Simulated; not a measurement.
Entries from a set of simulations; values are calculated unless marked as measured.

### Phonon-limited resistivity of TaC (Fm-3m)

It takes space group Fm-3m (No. 225, cubic). Conventional cell: a = 4.476 Å, b = 4.476 Å, c = 4.476 Å, α = 90.00°, β = 90.00°, γ = 90.00°. Ta has 6 C at 2.24 Å nearest. C has 6 Ta at 2.24 Å nearest. Farther neighbours are not listed.

```xyz
2
Lattice="0.0000 2.2378 2.2378 2.2378 0.0000 2.2378 2.2378 2.2378 0.0000" Properties=species:S:1:pos:R:3 pbc="T T T"
Ta    0.0000    0.0000    0.0000
C     2.2378    2.2378    2.2378
```

```
method                                          : DFT PBE, scalar-relativistic, plane waves, PAW
program                                         : unnamed code
settings of one run                             : cutoff 420 eV, 12×12×12 k-mesh, Methfessel-Paxton occupations, smearing width 0.2 eV, 20×20×20 scattering mesh, 4×4×4 q-mesh
cost                                            : 6 runs, 8.5 min in all on 4 threads of Intel Xeon Platinum 8259CL at 2.50GHz (Skylake/Cascade Lake), shared host (the runs of this entry)
notes                                           : No spin–orbit coupling, which matters for Ta. In the run quoted no mode is imaginary at the wavevectors of the 4×4×4 mesh; another run of the session found or stopped at an imaginary mode. A coarser run stopped at an imaginary mode, so the soft modes hang on the meshes. Only scattering by harmonic phonons counts; impurities, grain boundaries and thermal expansion are left out.
run                                             : PBE, q 4×4×4, k 12×12×12, scattering 20×20×20
coupling constant λ                             : 0.802
log mean phonon energy ħω_log                   : 21.3 meV
states at the Fermi level                       : 0.316 states/eV/spin/cell
resistivity at 300 K                            : 16.6 μΩ cm
Drude plasma energy                             : 8.16 eV
resistivity times mean free path                : 7.08 × 10⁻¹⁶ Ω m²
Hall coefficient at 300 K                       : -10 × 10⁻¹¹ m³/C
change between its two finest scattering meshes : λ 4 %, resistivity at 300 K 2 %
time of that run                                : 7.3 min
```

On the last rung that gave a resistivity at the base settings (q 4×4×4, k 12×12×12, scattering 20×20×20), TaC (Fm-3m) has λ = 0.80 and a phonon-limited resistivity of 16.6 μΩ cm at 300 K. The Sommerfeld coefficient follows from γ = (π²/3) k_B² N(E_F)(1 + λ) with both spins counted, 2.68 with the factor and 1.49 without (mJ/(mol K²), run with q 4×4×4, k 12×12×12, scattering 20×20×20).

[Logs are printed without paths, hosts, clocks, repeated set-up lines and the standing remarks that a program may print on its own settings, such as how far it seeks lower states.]

[Hosts, paths, dates, database ids (printed as entryN), source tags and the programs' standing remarks are cut or masked in the printed files.]
